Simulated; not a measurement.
# YbClO: which magnetic order is lowest

Does YbClO prefer parallel or opposed moments?

Main program and level: unnamed code; PBEsol with U = 6 eV on Yb f; plane-wave spin-polarised DFT, collinear, default PAW files, self-consistent single point.

**What experiment says.**

For YbOCl, layered trigonal R-3m (flux-grown single crystal, saturated near 2 T, 1.8 K), “Crystalline electric field excitations and their nonlinear splitting under magnetic fields in YbOCl” (2024, arxiv:2410.18522) gives, by vibrating sample magnetometry: moment (saturation moment per Yb, field in the ab plane) about 1.7 μB [field-induced saturation moment above the ordering temperature, reached near 2 T; not the …].

## Step 1: The starting structure

It takes space group R-3m (No. 166, trigonal). The conventional cell has a = 3.886 Å, b = 3.886 Å, c = 27.726 Å, α = 90.00°, β = 90.00°, γ = 120.00°. Nearest to Yb lie 4 O at 2.28 to 2.34 Å and 3 Cl at 2.77 Å. Nearest to Cl lie 3 Yb at 2.77 Å. O has 4 Yb at 2.28 to 2.34 Å nearest. Farther neighbours and most contacts between anions are not listed.

## Step 2: Order 1, typed as ferro ++

A self-consistent run from these starting moments shows which magnetic state they lead to.

All moments start parallel, the simplest order.

File input.yaml:

```yaml
crystal:
  lattice:
    - [1.9427879621, 1.1216691529, 9.2418421376]
    - [-1.9427879621, 1.1216691529, 9.2418421376]
    - [0.0, -2.2433383058, 9.2418421376]
  atoms:
    - { symbol: Yb, position: [0.386677, 0.386677, 0.386677], spin: 1.0 }
    - { symbol: Yb, position: [0.613323, 0.613323, 0.613323], spin: 1.0 }
    - { symbol: Cl, position: [0.111755, 0.111755, 0.111755] }
    - { symbol: Cl, position: [0.888245, 0.888245, 0.888245] }
    - { symbol: O, position: [0.304309, 0.304309, 0.304309] }
    - { symbol: O, position: [0.695691, 0.695691, 0.695691] }
magnetization:
  spin_polarized: true
kpoints:
  mp_grid: { grid: [10, 10, 10] }
hamiltonian:
  xc: pbesol
  hubbard: { sites: [{ species: Yb, l: f, u_eff: 6.0 }] }
scf:
  occupations: { method: fermi_dirac, width: 0.05 }
checkpoint:
  write: ground.run
  compress: false
  write_wavefunctions: false
  write_every: 100000
```

The run is started by

```bash
dft run input.yaml --threads 8 --pin off --max-ram 15360MiB --backend cpu --events-out ev --progress --plain --runs-dir out
```

Numbers of over 12 decimals in the logs are rounded to 6 here.

Log:

```text
basis.fft_grid_basis auto: the FFT boxes are laid along the combinations [[1, 0, -1], [0, 1, -1], [0, 0, 1]] of the cell's own vectors, 3.886, 3.886 and 9.510 Å long. The dense box has 27×27×64 points. Along the cell's own vectors, as sized, it would have 64×64×64, 5.62 times as many. Of the 12 symmetry operations that the crystal satisfies within crystal.symmetry.tolerance (time reversal apart; of a slab, those that [...]
Yb: projections on atomic orbitals take those of the free atom [Kr 4d10] 4f14 5s2 5p6 5d0 6s2, of charge +0.00 (hamiltonian.pseudopotentials.projection_atoms); the dataset's partial waves leave at most 1.5e-4 of an orbital's norm unspanned inside its sphere
Cl: projections on atomic orbitals take those of the free atom [Ne] 3s2 3p5, of charge +0.00 (hamiltonian.pseudopotentials.projection_atoms); the dataset's partial waves leave at most 2.1e-7 of an orbital's norm unspanned inside its sphere
O: projections on atomic orbitals take those of the free atom [He] 2s2 2p4, of charge +0.00 (hamiltonian.pseudopotentials.projection_atoms); the dataset's partial waves leave at most 1.9e-8 of an orbital's norm unspanned inside its sphere
Engine: dft, aarch64-unknown-linux-gnu
Pseudopotentials: kind: paw
Pseudopotential: Yb, paw, valence charge 24, recommended cutoff 420 eV (normal), Yb.paw
Pseudopotential: Cl, paw, valence charge 7, recommended cutoff 420 eV (normal), Cl.paw
Pseudopotential: O, paw, valence charge 6, recommended cutoff 420 eV (normal), O.paw
Functional definition: PBEsol
  exchange = pbesol_x
  correlation = pbesol_c
Crystal: 6 atoms, lattice volume = 120.837 Å³
Basis set: ecut = 420 eV, 2377 PW (Γ), FFT grids on a1−a3, a2−a3, a3
Bands: 48, of which v1, the nominal top of the filled ones, is band 37 counted from 1 (36 counted from 0)
Symmetry: 12 space group operations
Space group: R-3m (ITA 166), of the structure as read, at distance tolerance 4.9e-5 Å
Magnetic group: BNS 166.97 (UNI 1327), of the structure as read, at distance tolerance 4.9e-5 Å
k-points: 116 of 1000
Non-local potential: Yb, projectors of the file, l = 0: 3, l = 1: 2, l = 2: 2, l = 3: 3
Non-local potential: Cl, projectors of the file, l = 0: 2, l = 1: 2, l = 2: 2
Non-local potential: O, projectors of the file, l = 0: 2, l = 1: 2, l = 2: 1
PAW form: soft (Blöchl's): semilocal exchange-correlation on the pseudo side does not see the compensation charge
PAW frozen core: Yb, regenerated for the run's functional, and the local potential with it (the file was generated under x = pbe(κ = 0.804, μ = 0.219515), c = pbe(β = 0.066725))
PAW frozen core: Cl, regenerated for the run's functional, and the local potential with it (the file was generated under x = pbe(κ = 0.804, μ = 0.219515), c = pbe(β = 0.066725))
PAW frozen core: O, regenerated for the run's functional, and the local potential with it (the file was generated under x = pbe(κ = 0.804, μ = 0.219515), c = pbe(β = 0.066725))
PAW one-centre angular grid: Yb, 590 points (default); XC on 64 Gauss nodes
PAW one-centre angular grid: Cl, 110 points (default); XC on 64 Gauss nodes
PAW one-centre angular grid: O, 110 points (default); XC on 64 Gauss nodes
Initial density: superposition of atomic densities (chi_scale 0.1, normalization cell, long waves kept (reshape's long-wave potential 0.63 eV rms))
Initial wavefunctions: pseudopotential atomic-orbital guess
Functional: x = pbesol(κ = 0.804, μ = 0.123457), c = pbesol(β = 0.046)
SCF iter   1: F=—  HF=-30608.463640 eV  |F-HF|=—  |Δ(HF+E_count)|=         —  Δρ=6.35e-2 (↑6.22e-2 ↓6.35e-2)  dr2=2.23e1  dr2_m=1.80e-3  M=2.000 μB ∫|m|=2.000 μB  β_m=0.30  ethr=3.10e-3  ⟨swp⟩=5.8  Hψ=46663  notcnv=0  defer=126
preconditioner: auto → Kerker (q_TF=auto, 2.514 Å⁻¹)  [metal: Δε(μ)=0.000 eV  Ē_g=12.507 eV  σ=0.050 eV  W_gap=0.00  n_scr=36 (ndim 8)  ℏωp=28.3 eV  f_vac=0.108  D(μ)=33.37/eV (n_scr^D=746)]
spin=Collinear: Kerker preconditioning applied to the charge; magnetization (m = ρ↑ − ρ↓) channel mixes plain (no charge-response kernel on spin).
SCF iter   2: F=—  HF=-30605.933772 eV  |F-HF|=—  |Δ(HF+E_count)|=    2.53e0  Δρ=3.09e-2 (↑3.03e-2 ↓3.09e-2)  dr2=6.65e0  dr2_m=1.06e-3  M=2.000 μB ∫|m|=2.000 μB  β_m=0.39  ethr=3.10e-3  ⟨swp⟩=2.9  Hψ=27439  notcnv=0
preconditioner: auto → Resta (q_TF=auto, 2.514 Å⁻¹)  ε∞=4.7  [insulator: Δε(μ)=5.355 eV  Ē_g=14.688 eV  σ=0.050 eV  W_gap=1.00  n_scr=36 (ndim 8)  ℏωp=28.3 eV  f_vac=0.112  D(μ)=0.00/eV (n_scr^D=0)  ε∞_Penn≈4.7]
spin=Collinear: Resta preconditioning applied to the charge; magnetization (m = ρ↑ − ρ↓) channel mixes plain (no charge-response kernel on spin).
SCF iter   3: F=—  HF=-30605.490553 eV  |F-HF|=—  |Δ(HF+E_count)|=   4.43e-1  Δρ=1.82e-2 (↑1.71e-2 ↓1.82e-2)  dr2=1.48e0  dr2_m=9.34e-4  M=2.000 μB ∫|m|=2.008 μB  β_m=0.47  ethr=3.10e-3  ⟨swp⟩=2.8  Hψ=21649  notcnv=0
SCF iter   4: F=—  HF=-30605.322256 eV  |F-HF|=—  |Δ(HF+E_count)|=   1.68e-1  Δρ=6.22e-3 (↑6.04e-3 ↓6.22e-3)  dr2=2.12e-1  dr2_m=2.37e-4  M=2.000 μB ∫|m|=2.018 μB  β_m=0.53  ethr=2.00e-3  ⟨swp⟩=3.8  Hψ=25023  notcnv=0  defer=3
SCF iter   5: F=—  HF=-30605.277842 eV  |F-HF|=—  |Δ(HF+E_count)|=   4.44e-2  Δρ=2.68e-3 (↑2.58e-3 ↓2.68e-3)  dr2=1.98e-2  dr2_m=1.03e-5  M=2.000 μB ∫|m|=2.012 μB  β_m=0.77  ethr=2.87e-4  ⟨swp⟩=4.1  Hψ=27711  notcnv=0  defer=2
SCF iter   6: F=—  HF=-30605.308254 eV  |F-HF|=—  |Δ(HF+E_count)|=   3.04e-2  Δρ=5.79e-4 (↑5.79e-4 ↓5.64e-4)  dr2=1.47e-3  dr2_m=9.07e-5  M=2.000 μB ∫|m|=2.001 μB  β_m=0.84  ethr=2.68e-5  ⟨swp⟩=2.0  Hψ=22257  notcnv=0
SCF iter   7: F=—  HF=-30605.312092 eV  |F-HF|=—  |Δ(HF+E_count)|=   3.84e-3  Δρ=5.44e-4 (↑1.77e-4 ↓5.44e-4)  dr2=4.88e-4  dr2_m=1.09e-4  M=2.000 μB ∫|m|=2.000 μB  β_m=0.92  ethr=1.99e-6  ⟨swp⟩=2.0  Hψ=17452  notcnv=0
SCF iter   8: F=—  HF=-30605.312532 eV  |F-HF|=—  |Δ(HF+E_count)|=   4.41e-4  Δρ=1.77e-4 (↑1.77e-4 ↓1.36e-4)  dr2=1.05e-4  dr2_m=1.07e-5  M=2.000 μB ∫|m|=2.000 μB  β_m=0.81  ethr=6.60e-7  ⟨swp⟩=2.1  Hψ=20239  notcnv=0
Initial density: handed on by an earlier stage of this run
SCF iter   1: F=—  HF=-30605.479954 eV  |F-HF|=—  |Δ(HF+E_count)|=         —  Δρ=1.51e-2 (↑2.79e-4 ↓1.51e-2)  dr2=5.87e-2  dr2_m=6.31e-2  M=2.000 μB ∫|m|=2.032 μB  ethr=1.35e-6  ⟨swp⟩=8.7  Hψ=70509  notcnv=0  defer=666
iteration 1: the SCF starts in the orbital order of the open f shells that the search before it chose, by its bands or by converging an SCF in each of two, with that order's moments; no other order was found more than 0.2 meV higher (one found slightly lower counts as degenerate)
preconditioner: auto → Resta (q_TF=auto, 2.514 Å⁻¹)  ε∞=4.5  [insulator: Δε(μ)=4.593 eV  Ē_g=15.085 eV  σ=0.050 eV  W_gap=1.00  n_scr=36 (ndim 8)  ℏωp=28.3 eV  f_vac=0.154  D(μ)=0.00/eV (n_scr^D=0)  ε∞_Penn≈4.5]
spin=Collinear: Resta preconditioning applied to the charge; magnetization (m = ρ↑ − ρ↓) channel mixes plain (no charge-response kernel on spin).
SCF iter   2: F=—  HF=-30605.543065 eV  |F-HF|=—  |Δ(HF+E_count)|=   6.31e-2  Δρ=6.55e-3 (↑4.30e-3 ↓6.55e-3)  dr2=1.46e-1  dr2_m=1.84e-3  M=2.000 μB ∫|m|=2.042 μB  β_m=0.30  ethr=1.35e-6  ⟨swp⟩=4.9  Hψ=45466  notcnv=0
SCF iter   3: F=—  HF=-30605.493121 eV  |F-HF|=—  |Δ(HF+E_count)|=   4.99e-2  Δρ=7.98e-4 (↑7.98e-4 ↓5.69e-4)  dr2=6.91e-3  dr2_m=5.42e-5  M=2.000 μB ∫|m|=2.037 μB  β_m=0.30  ethr=1.35e-6  ⟨swp⟩=3.9  Hψ=35989  notcnv=0  defer=620
SCF iter   4: F=—  HF=-30605.491382 eV  |F-HF|=—  |Δ(HF+E_count)|=   1.74e-3  Δρ=5.86e-4 (↑5.86e-4 ↓4.15e-4)  dr2=3.50e-3  dr2_m=2.67e-5  M=2.000 μB ∫|m|=2.037 μB  β_m=0.48  ethr=1.35e-6  ⟨swp⟩=2.0  Hψ=16858  notcnv=0  defer=620
SCF iter   5: F=—  HF=-30605.490297 eV  |F-HF|=—  |Δ(HF+E_count)|=   1.09e-3  Δρ=3.03e-4 (↑1.69e-4 ↓3.03e-4)  dr2=1.45e-4  dr2_m=3.11e-5  M=2.000 μB ∫|m|=2.037 μB  β_m=0.61  ethr=1.35e-6  ⟨swp⟩=2.0  Hψ=19206  notcnv=0  defer=620
SCF iter   6: F=—  HF=-30605.490352 eV  |F-HF|=—  |Δ(HF+E_count)|=   5.54e-5  Δρ=2.19e-4 (↑5.98e-5 ↓2.19e-4)  dr2=7.79e-5  dr2_m=1.17e-5  M=2.000 μB ∫|m|=2.038 μB  β_m=0.78  ethr=1.96e-7  ⟨swp⟩=2.2  Hψ=18941  notcnv=0  defer=620
SCF iter   7: F=—  HF=-30605.490371 eV  |F-HF|=—  |Δ(HF+E_count)|=   1.89e-5  Δρ=4.13e-5 (↑4.13e-5 ↓3.53e-5)  dr2=6.00e-6  dr2_m=2.42e-7  M=2.000 μB ∫|m|=2.038 μB  β_m=0.79  ethr=1.05e-7  ⟨swp⟩=2.0  Hψ=18029  notcnv=0  defer=620
SCF iter   8: F=—  HF=-30605.490371 eV  |F-HF|=—  |Δ(HF+E_count)|=   3.34e-7  Δρ=1.04e-5 (↑9.24e-6 ↓1.04e-5)  dr2=4.76e-7  dr2_m=2.88e-8  M=2.000 μB ∫|m|=2.038 μB  β_m=0.89  ethr=8.11e-9  ⟨swp⟩=2.1  Hψ=19038  notcnv=0  defer=620
SCF iter   9: F=—  HF=-30605.490372 eV  |F-HF|=—  |Δ(HF+E_count)|=   6.53e-7  Δρ=5.68e-6 (↑5.20e-6 ↓5.68e-6)  dr2=1.01e-7  dr2_m=4.59e-9  M=2.000 μB ∫|m|=2.038 μB  β_m=0.94  ethr=1.35e-10  ⟨swp⟩=10.7  Hψ=51904  notcnv=0
iter 10 met the thresholds in force, and the SCF goes on: an eigenvalue changes by 0.64 meV, over its tolerance of 0.50 meV (output.eigenvalues, Limitations)
SCF iter  10: F=-30605.490372 eV  HF=-30605.490372 eV  |F-HF|=3.98e-9  |Δ(HF+E_count)|=   1.05e-7  Δρ=2.20e-6 (↑1.18e-6 ↓2.20e-6)  dr2=5.50e-9  dr2_m=1.64e-9  M=2.000 μB ∫|m|=2.038 μB  β_m=0.97  ethr=1.35e-10  ⟨swp⟩=3.8  Hψ=32940  notcnv=0
SCF iter  11: F=-30605.490372 eV  HF=-30605.490372 eV  |F-HF|=7.84e-9  |Δ(HF+E_count)|=   4.68e-8  Δρ=1.91e-6 (↑1.68e-6 ↓1.91e-6)  dr2=1.22e-8  dr2_m=6.41e-10  M=2.000 μB ∫|m|=2.038 μB  ethr=7.44e-12  ⟨swp⟩=2.1  Hψ=44913  notcnv=0
SCF 1 converged in 11 iterations: F = -30605.490372 eV  dr2 = 1.22e-8
  greatest PAW one-centre occupation: 0.998 electrons in one spin orbital (limit 2), on the Yb atom at site 1 (counted from 0), in its partial waves of l = 0
SCF converged after 19 iterations (8 of them in the search for the orbital order of the open f shells)
an eigenvalue changed by more than its tolerance at an iteration that met the thresholds in force, so the SCF went on 1 time: the last check found none over its tolerance
Magnetization: 2.0000 μB (38.0000 up, 36.0000 down)
Absolute magnetization: 2.0345 μB (∫|ρ↑−ρ↓|, with the PAW one-centre terms)
Spin contamination: 0.0006 ħ² per cell (⟨S²⟩ above its minimum at these occupations)
Per-site moments (μB) at R_I (Å): [(0.950132, 0.942025), (0.950132, 0.942025), (0.00885037, 1.141314), (0.00885037, 1.141314), (0.028050, 0.942025), (0.028050, 0.942025)]
Free energy (F): -30605.490372 eV
Harris-Foulkes:  -30605.490372 eV  (|F-HF|=7.84e-9)
Internal energy: -30605.490369 eV  (E = F + TS)
E sigma→0 (E₀):  -30605.490370 eV
Entropy (-TS):   -0.000003 eV (-0.001 meV/atom)
Fermi energy:    7.114047 eV
--- Per-component energies (eV) ---
  E_band       = -292.575305
  E_kinetic    = 1407.323081
  E_local      = -17912.558628  (includes V_loc(G=0)·N_el)
  E_nonlocal   = 1160.371296
  E_hartree    = 7863.709890
  E_xc         = -697.898293
  E_vxc        = -856.269327  (∫ρ·V_xc dr)
  E_hubbard    = 0.531585  (on-site DFT+U / exact-exchange correction)
  E_vhub       = -77.143287  (the Hubbard potential's part of the band-sum identity)
  E_paw        = -16002.260122  (= ΣΔE_a)
  E_vpaw       = 258.283183  (= ΣTr[D̂ρ^β])
  E_aug_tail   = 0.005021  (compensation charges beyond the density's cutoff)
  E_ewald      = -6427.200027
  E_core_change = 2.485828  (= ΣΔE_core)
  E_smearing   = -0.000003  (= −TS)
  E_closure    = -0.000000  (closes the sum)
  Σ components = -30605.490372   (vs F -30605.490372, Δ=0.00e0)
--- Band table (eV; the first three rows and the last of 232) ---
  k-point 0 ↑: bands = [... 33 lower, 5.6797, 5.6797, 5.9735, 5.9735, 6.5223, 11.1768, 12.2062, 12.2810, ... 7 higher]
  k-point 1 ↑: bands = [... 33 lower, 5.5691, 5.5747, 5.8633, 5.9993, 6.5092, 11.5023, 12.0930, 12.2120, ... 7 higher]
  k-point 2 ↑: bands = [... 33 lower, 5.3432, 5.6026, 5.8849, 6.0403, 6.4257, 11.8957, 12.0492, 12.5251, ... 7 higher]
  k-point 115 ↓: bands = [... 33 lower, 5.9763, 5.9763, 6.3093, 7.7457, 7.7921, 11.7597, 12.2629, 12.2629, ... 7 higher]
Occupation matrices written to <dir>
```

The job ended after 54 s (8 threads of Arm Neoverse V2, shared host; peak memory 1.4 GiB; 6.5 min of CPU time).

Reading the cycles: dr2 is the Hartree energy of the density residual (eV), the measure of convergence; HF is the Harris–Foulkes estimate of the energy, which meets the free energy F at convergence.

Site moment by atom:

| atom | site moment (μB) |
| --- | --- |
| Yb1 | 0.950 |
| Yb2 | 0.950 |
| Cl3 | 0.009 |
| Cl4 | 0.009 |
| O5 | 0.028 |
| O6 | 0.028 |

The run ends ferromagnetic, with moments up to 0.950 μB.

## Step 3: Order 2, typed as antiferro q=(0,0,1/2) +−+−

Wavevectors q are in fractions of the reciprocal vectors of the first cell as typed.

Opposed moments come next; the k mesh has the same density, so that energies compare.

To compare like with like, the orbital state of the lowest run so far is carried over.

This order needs a doubled cell of 12 atoms.

File input.yaml:

```yaml
crystal:
  lattice:
    - [1.9427879621, 1.1216691529, 9.2418421376]
    - [-1.9427879621, 1.1216691529, 9.2418421376]
    - [0.0, -4.4866766116, 18.4836842752]
  atoms:
    - { symbol: Yb, position: [0.386677, 0.386677, 0.1933385], spin: 1.0 }
    - { symbol: Yb, position: [0.386677, 0.386677, 0.6933385], spin: -1.0 }
    - { symbol: Yb, position: [0.613323, 0.613323, 0.3066615], spin: 1.0 }
    - { symbol: Yb, position: [0.613323, 0.613323, 0.8066615], spin: -1.0 }
    - { symbol: Cl, position: [0.111755, 0.111755, 0.0558775] }
    - { symbol: Cl, position: [0.111755, 0.111755, 0.5558775] }
    - { symbol: Cl, position: [0.888245, 0.888245, 0.4441225] }
    - { symbol: Cl, position: [0.888245, 0.888245, 0.9441225] }
    - { symbol: O, position: [0.304309, 0.304309, 0.1521545] }
    - { symbol: O, position: [0.304309, 0.304309, 0.6521545] }
    - { symbol: O, position: [0.695691, 0.695691, 0.3478455] }
    - { symbol: O, position: [0.695691, 0.695691, 0.8478455] }
magnetization:
  spin_polarized: true
kpoints:
  mp_grid: { grid: [10, 10, 5] }
hamiltonian:
  xc: pbesol
  hubbard:
    occupation_matrices:
      a0_more:
        matrix:
          - [0.997, 0.0, 0.0, 0.0, 0.0, 0.0, -0.0004]
          - [0.0, 0.9976, 0.0, 0.0, 0.0, 0.0, 0.0]
          - [0.0, 0.0, 0.9976, 0.0, 0.0, 0.0, 0.0]
          - [0.0, 0.0, 0.0, 0.9977, 0.0, 0.0, 0.0]
          - [0.0, 0.0, 0.0, 0.0, 0.9977, 0.0, 0.0]
          - [0.0, 0.0, 0.0, 0.0, 0.0, 0.9978, 0.0]
          - [-0.0004, 0.0, 0.0, 0.0, 0.0, 0.0, 0.9972]
      a0_less:
        matrix:
          - [0.476, 0.0, 0.0, 0.0, 0.0, 0.0, -0.464]
          - [0.0, 0.998, 0.0, 0.0, 0.0, 0.0, 0.0]
          - [0.0, 0.0, 0.998, 0.0, 0.0, 0.0, 0.0]
          - [0.0, 0.0, 0.0, 0.998, 0.0, 0.0, 0.0]
          - [0.0, 0.0, 0.0, 0.0, 0.998, 0.0, 0.0]
          - [0.0, 0.0, 0.0, 0.0, 0.0, 0.998, 0.0]
          - [-0.464, 0.0, 0.0, 0.0, 0.0, 0.0, 0.5855]
      a1_more:
        matrix:
          - [0.997, 0.0, 0.0, 0.0, 0.0, 0.0, -0.0004]
          - [0.0, 0.9976, 0.0, 0.0, 0.0, 0.0, 0.0]
          - [0.0, 0.0, 0.9976, 0.0, 0.0, 0.0, 0.0]
          - [0.0, 0.0, 0.0, 0.9977, 0.0, 0.0, 0.0]
          - [0.0, 0.0, 0.0, 0.0, 0.9977, 0.0, 0.0]
          - [0.0, 0.0, 0.0, 0.0, 0.0, 0.9978, 0.0]
          - [-0.0004, 0.0, 0.0, 0.0, 0.0, 0.0, 0.9972]
      a1_less:
        matrix:
          - [0.476, 0.0, 0.0, 0.0, 0.0, 0.0, -0.464]
          - [0.0, 0.998, 0.0, 0.0, 0.0, 0.0, 0.0]
          - [0.0, 0.0, 0.998, 0.0, 0.0, 0.0, 0.0]
          - [0.0, 0.0, 0.0, 0.998, 0.0, 0.0, 0.0]
          - [0.0, 0.0, 0.0, 0.0, 0.998, 0.0, 0.0]
          - [0.0, 0.0, 0.0, 0.0, 0.0, 0.998, 0.0]
          - [-0.464, 0.0, 0.0, 0.0, 0.0, 0.0, 0.5855]
    sites:
      - { site: 0, l: f, u_eff: 6.0, starting_ns: [{ spin: up, occupation_matrix: a0_more }, { spin: down, occupation_matrix: a0_less }] }
      - { site: 1, l: f, u_eff: 6.0, starting_ns: [{ spin: up, occupation_matrix: a0_less }, { spin: down, occupation_matrix: a0_more }] }
      - { site: 2, l: f, u_eff: 6.0, starting_ns: [{ spin: up, occupation_matrix: a1_more }, { spin: down, occupation_matrix: a1_less }] }
      - { site: 3, l: f, u_eff: 6.0, starting_ns: [{ spin: up, occupation_matrix: a1_less }, { spin: down, occupation_matrix: a1_more }] }
scf:
  occupations: { method: fermi_dirac, width: 0.05 }
  lower_state_search: "off"
checkpoint:
  write: ground.run
  compress: false
  write_wavefunctions: false
  write_every: 100000
```

Log:

```text
[...]
Crystal: 12 atoms, lattice volume = 241.674 Å³
Basis set: ecut = 420 eV, 4715 PW (Γ)
Bands: 92, of which v1, the nominal top of the filled ones, is band 74 counted from 1 (73 counted from 0)
Symmetry: 4 space group operations
[...]
k-points: 141 of 500
[...]
Starting moments: Σ|m| = 4 μB on 4 of 12 sites
Starting magnetic order: antiferromagnet; a translation exchanges its spin sublattices: spin-degenerate at every k-point
[...]
SCF iter   1: F=—  HF=-61227.064427 eV  |F-HF|=—  |Δ(HF+E_count)|=         —  Δρ=7.27e-2 (↑7.27e-2 ↓7.27e-2)  dr2=5.48e1  dr2_m=1.06e0  M=0.000 μB ∫|m|=4.111 μB  β_m=1.00  ethr=3.10e-3  ⟨swp⟩=5.9  Hψ=54324  notcnv=0  defer=229
[...]
SCF iter  12: F=—  HF=-61210.978633 eV  |F-HF|=—  |Δ(HF+E_count)|=   1.06e-3  Δρ=5.32e-5 (↑5.32e-5 ↓5.32e-5)  dr2=1.00e-5  dr2_m=3.56e-6  M=0.000 μB ∫|m|=3.994 μB  β_m=0.30  ethr=1.86e-8  ⟨swp⟩=3.0  Hψ=22661  notcnv=0  defer=1482
[...]
spin-set hold released at iteration 12 (site moments contracting): the magnetisation degrees of freedom join the quasi-Newton model from the next iteration; the mixer history was flushed
SCF iter  13: F=—  HF=-61210.979040 eV  |F-HF|=—  |Δ(HF+E_count)|=   4.07e-4  Δρ=3.80e-5 (↑3.80e-5 ↓3.80e-5)  dr2=6.50e-6  dr2_m=1.59e-6  M=0.000 μB ∫|m|=3.994 μB  β_m=0.65  ethr=6.77e-9  ⟨swp⟩=2.0  Hψ=21383  notcnv=0  defer=1482
[...]
SCF iter  17: F=-61210.979467 eV  HF=-61210.979467 eV  |F-HF|=8.11e-8  |Δ(HF+E_count)|=   5.61e-7  Δρ=2.02e-6 (↑2.02e-6 ↓2.02e-6)  dr2=3.56e-8  dr2_m=3.09e-9  M=0.000 μB ∫|m|=3.995 μB  ethr=6.76e-11  ⟨swp⟩=2.9  Hψ=51291  notcnv=0
SCF 1 converged in 17 iterations: F = -61210.979467 eV  dr2 = 3.56e-8
[...]
SCF converged after 17 iterations
Magnetization: 0.0000 μB (74.0000 up, 74.0000 down)
Absolute magnetization: 3.9887 μB (∫|ρ↑−ρ↓|, with the PAW one-centre terms)
[...]
Per-site moments (μB) at R_I (Å): [(0.950373, 0.942025), (-0.950373, 0.942025), (0.950373, 0.942025), (-0.950373, 0.942025), (0.00181373, 1.141314), (-0.00181373, 1.141314), (0.00181373, 1.141314), (-0.00181373, 1.141314), (0.014239, 0.942025), (-0.014239, 0.942025), (0.014239, 0.942025), (-0.014239, 0.942025)]
Free energy (F): -61210.979467 eV
[...]
Internal energy: -61210.979461 eV  (E = F + TS)
E sigma→0 (E₀):  -61210.979464 eV
Entropy (-TS):   -0.000006 eV (-0.001 meV/atom)
Fermi energy:    7.112002 eV
[...]
--- Specified on-site occupations, and those of the state reported ---
  electrons in the specified blocks: 52.1364 specified, 52.1352 found
  site 1 (l=f) ↑: largest change of an orbital's occupation 0.0006; electrons 6.0515 specified, 6.0512 found; spectral distance 0.0006
[...]
site 0 (l=f) ↓: largest change of an orbital's occupation 0.0006; electrons 6.0515 specified, 6.0512 found; spectral distance 0.0006
[...]
Occupation matrices written to <dir>
```

Wall time 51 s (8 threads); peak memory 5 GiB.

Site moment by atom:

| atom | site moment (μB) |
| --- | --- |
| Yb1 | 0.950 |
| Yb2 | -0.950 |
| Yb3 | 0.950 |
| Yb4 | -0.950 |
| Cl5 | 0.002 |
| Cl6 | -0.002 |
| Cl7 | 0.002 |
| Cl8 | -0.002 |
| O9 | 0.014 |
| O10 | -0.014 |
| O11 | 0.014 |
| O12 | -0.014 |

The run ends antiferromagnetic, with moments up to 0.950 μB, 0.106 meV an atom above the first run in free energy.

(Part 1 of 2 ends here.)

[Logs and program files are shortened in this print: banners, set-up blocks, solver, clock and traceback lines can be left out without a mark of their own.]

[Logs are printed without paths, hosts, clocks, repeated set-up lines and the standing remarks that a program may print on its own settings, such as how far it seeks lower states.]

[Hosts, paths, dates, database ids (printed as entryN), source tags and the programs' standing remarks are cut or masked in the printed files.]

[Where a cell is said to come from a database of computed structures, the database is the Materials Project.]
